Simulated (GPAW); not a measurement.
# Optical spectrum of PtS2, level by level, part 2 of 2

How far do the settings move the optical read-outs of PtS2?

GPAW 26.7.0; DFT, PBE, plane-wave PAW (GPAW data sets), scalar-relativistic, RPA, optical limit.

So far. Step 5 (Local-field cutoff, 20 eV): ε∞ along z goes from 9.25 to 9.40, at about the same cost with the bands' step included (this step alone took 68 s, against 68 s). The two runs hold different numbers of directions, so their times don't compare closely. Step 6 (Broadening, 0.02 eV): ε∞ along x goes from 16.6 to 16.7, at about the same cost with the bands' step included (this step alone took 69 s, against 68 s). The two runs hold different numbers of directions, so their times don't compare closely.

## (8) Bootstrap kernel with scissors of 1 eV (continued)

The runs together. Im ε against photon energy; read off at these points:

```
photon energy (eV)  base run  bootstrap kernel with scissors of 1 eV
              0.00         0                                       0
              0.50     0.632                                   0.200
              1.00      2.45                                   0.480
              1.50      9.92                                    1.05
              2.00      15.5                                    3.25
              2.43      17.4                                    10.7
              2.50      17.4                                    12.9
              3.00      15.3                                    18.3
              3.26      14.5                                    19.5
              3.50      13.7                                    18.9
              4.00      9.92                                    15.7
              4.50      6.81                                    13.6
              5.00      4.73                                    9.65
              5.50      4.36                                    6.64
              6.00      4.63                                    4.68
              6.50      4.89                                    4.40
              7.00      6.05                                    4.68
              7.50      6.65                                    4.99
              7.91      6.87                                    5.93
              8.00      6.84                                    6.16
              8.50      5.88                                    6.68
              9.00      4.08                                    6.74
              9.50      2.73                                    5.69
             10.00      2.23                                    3.93
             10.50      2.38                                    2.66
             11.00      2.48                                    2.20
             11.50      2.59                                    2.36
             12.00      2.88                                    2.46
             12.50      3.05                                    2.57
             13.00      2.73                                    2.86
             13.50      2.33                                    3.02
             14.00      2.02                                    2.69
             14.50      1.69                                    2.29
             15.00      1.49                                    1.99
             15.50      1.37                                    1.67
             16.00      1.22                                    1.47
             16.50      1.15                                    1.36
             17.00      1.08                                    1.20
             17.50     0.954                                    1.14
             18.00     0.830                                    1.08
             18.50     0.759                                   0.950
             19.00     0.694                                   0.827
             19.50     0.656                                   0.757
```

ε∞ along x goes from 16.6 to 13.5, at about the same cost with the bands' step included (this step alone took 73 s, against 68 s). Kernel and scissors change together here, so their effects are mixed. The two runs hold different numbers of directions, so their times don't compare closely.

## (9) ALDA kernel

The adiabatic LDA kernel adds short-range exchange and correlation to the response; in crystals it binds no excitons.

This step: DFT, PBE, plane-wave PAW (GPAW data sets), scalar-relativistic, linear-response TDDFT with the ALDA kernel, optical limit (GPAW 26.7.0).

df.py

```python
from gpaw.response.df import DielectricFunction

df = DielectricFunction('full.gpw', frequencies={'type': 'nonlinear', 'domega0': 0.03, 'omega2': 8},
                        ecut=50,
                        eta=0.2,
                        nbands=42,
                        txt='df.txt')
for direction in ['x']:
    df.get_dielectric_function(xc='ALDA', direction=direction, filename=f'df_{direction}.csv')
```

The run is started by

```bash
$ OMP_NUM_THREADS=1 python df.py
```

Wall time 75 s (1 thread of Arm Neoverse V1, shared host); peak memory 0.69 GiB.

Read-outs, printed or worked out from the files:

- electronic dielectric constant ε∞ along x: 17.63

The runs together. The Im ε by photon energy; read off at these points:

```
photon energy (eV)  base run  ALDA kernel
              0.00         0            0
              0.50     0.632        0.695
              1.00      2.45         2.69
              1.50      9.92         11.0
              2.00      15.5         17.4
              2.36      17.4         19.2
              2.43      17.4         19.2
              2.50      17.4         19.0
              3.00      15.3         16.4
              3.50      13.7         14.1
              4.00      9.92         9.84
              4.50      6.81         6.70
              5.00      4.73         4.70
              5.50      4.36         4.43
              6.00      4.63         4.70
              6.50      4.89         5.01
              7.00      6.05         6.17
              7.50      6.65         6.69
              7.91      6.87         6.73
              8.00      6.84         6.67
              8.50      5.88         5.64
              9.00      4.08         3.95
              9.50      2.73         2.69
             10.00      2.23         2.25
             10.50      2.38         2.47
             11.00      2.48         2.58
             11.50      2.59         2.71
             12.00      2.88         3.02
             12.50      3.05         3.16
             13.00      2.73         2.78
             13.50      2.33         2.36
             14.00      2.02         2.05
             14.50      1.69         1.73
             15.00      1.49         1.55
             15.50      1.37         1.46
             16.00      1.22         1.30
             16.50      1.15         1.21
             17.00      1.08         1.10
             17.50     0.954        0.953
             18.00     0.830        0.828
             18.50     0.759        0.768
             19.00     0.694        0.699
             19.50     0.656        0.659
```

ε∞ along x goes from 16.6 to 17.6, at about the same cost with the bands' step included (this step alone took 75 s, against 68 s). The two runs hold different numbers of directions, so their times don't compare closely.

## (10) The ladder

Missteps, static runs and runs along another axis are left out of this table.

Times include the step that made the bands; memory is that of the last step alone.

Times are for 1 thread of Arm Neoverse V1, shared host. Results by setting:

```
no.                                     run  electronic dielectric constant ε∞ along x     time  memory (GiB)
  1                dielectric function, RPA                                      16.59    9 min          0.32
  2                     broadening, 0.02 eV                                      16.70    9 min          0.32
  3  bootstrap kernel with scissors of 1 eV                                      13.52  9.1 min          0.32
  4                             ALDA kernel                                      17.63  9.1 min          0.69
```

## (11) Results

| Item | Value |
| --- | --- |
| electronic dielectric constant ε∞, mean over x, y and z (by symmetry where fewer were run) (RPA) | 14.1 |

**Reading.** ε∞, missteps apart, moves most in “bootstrap kernel with scissors of 1 eV, E ∥ x” (-18 %), “ALDA kernel, E ∥ x” (+6 %) and “local-field cutoff, 20 eV, E ∥ z” (+2 %). It changes by under 1 % in “broadening, 0.02 eV, E ∥ x”. On the mesh the gap is 0.70 eV and the least direct gap 0.95 eV, so on this mesh the band edges lie at different points. Across the runs of step 10 the electronic dielectric constant ε∞ along x runs from 13.5 (bootstrap kernel with scissors of 1 eV) to 17.6 (ALDA kernel). In the base spectrum excitons and phonon-assisted transitions are missing; PBE gaps are as a rule too small, which pulls the onset down and ε∞ up. Long-range and bootstrap kernels model the attraction of electron and hole only roughly. Spin-orbit coupling is left out although heavy atoms are present. In this version of GPAW the matrix elements of the optical limit are incomplete, which can lower ε − 1 by up to a tenth where first-row anions or d states rule, and shift it by more in d metals. In the base run the sum runs over mesh points 0.11 Å⁻¹ apart with no interpolation, so peaks are partly noise of the mesh; over so small a direct gap single mesh points weigh heavily, so ε∞, n and their changes from run to run can be far off.

[Machine, clock and banner lines and Python warnings are left out of the logs.]

[Logs are printed without paths, hosts, clocks, repeated set-up lines and the standing remarks that a program may print on its own settings, such as how far it seeks lower states.]

[Hosts, paths, dates, database ids (printed as entryN), source tags and the programs' standing remarks are cut or masked in the printed files.]
